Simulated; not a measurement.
Records of electronic-structure calculations.

**Gaps and forces of glassy 91GeO2-6Al2O3-3Sc2O3 (mol %) (102 atoms) up the ladder of functionals**

The cell holds 102 atoms: 29 Ge, 4 Al, 2 Sc and 67 O. Cell: a = 11.376 Å, b = 11.376 Å, c = 11.376 Å, α = 90.0°, β = 90.0°, γ = 90.0°. 102 atoms (29 Ge, 4 Al, 2 Sc, 67 O) placed at random at 3.62 g/cm^3, melted at 4000 K for 10 ps at fixed volume with the Morse and Coulomb pair potential with partial charges (Pedone, Malavasi, Menziani, Cormack and Segre, J. Phys. Chem. B 110, 11780 (2006)). Quenched from 2500 K to 300 K at 50 K/ps and fixed volume, held 10 ps at zero pressure.

| Property | Result |
| --- | --- |
| method | Kohn-Sham DFT, PBE, PAW (set soft_2), plane waves (and 4 further levels or steps) |
| program | unnamed code |
| settings of one run | cutoff 420 eV, 1×1×1 k-mesh, Gaussian occupations, smearing width 0.05 eV, threads 4, repeats 1×1×1, PAW set soft 2 |
| cost | 6 runs, 18 min in all on 4 threads of Arm Neoverse V1, shared host (the runs of this entry) |
| notes | One k-point samples the zone, so gaps and level spacings can miss the band edges. Filled and empty levels are parted by 0.979 eV (at Γ alone); a semilocal functional tends to put such gaps too low. In a disordered cell it changes from sample to sample, and tail or defect levels can set it. The pressure of 6.9 GPa is that of one thermal frame, in which the classical model’s bond lengths enter as well as the volume, without the kinetic term. |
| free energy per atom | -1656.7560 eV/atom |
| pressure | 6.868 GPa |
| r.m.s. force component | 1.305 eV/Å |
| spacing of highest filled and lowest empty level | 0.9786 eV |
| wall time of the 5 DFT runs | 18 min |

In order of size, the gap is 0.889 eV (LDA), 0.944 eV (PBEsol), 0.979 eV (PBE), 1.51 eV (r2SCAN) and 2.67 eV (HSE06). Among the changes of functional, dispersion, potentials or spin set against this reference, functional HSE06 moves the forces most, by 191 meV/Å r.m.s. (15 %).

[Hosts, paths, dates, database ids (printed as entryN), source tags and the programs' standing remarks are cut or masked in the printed files.]
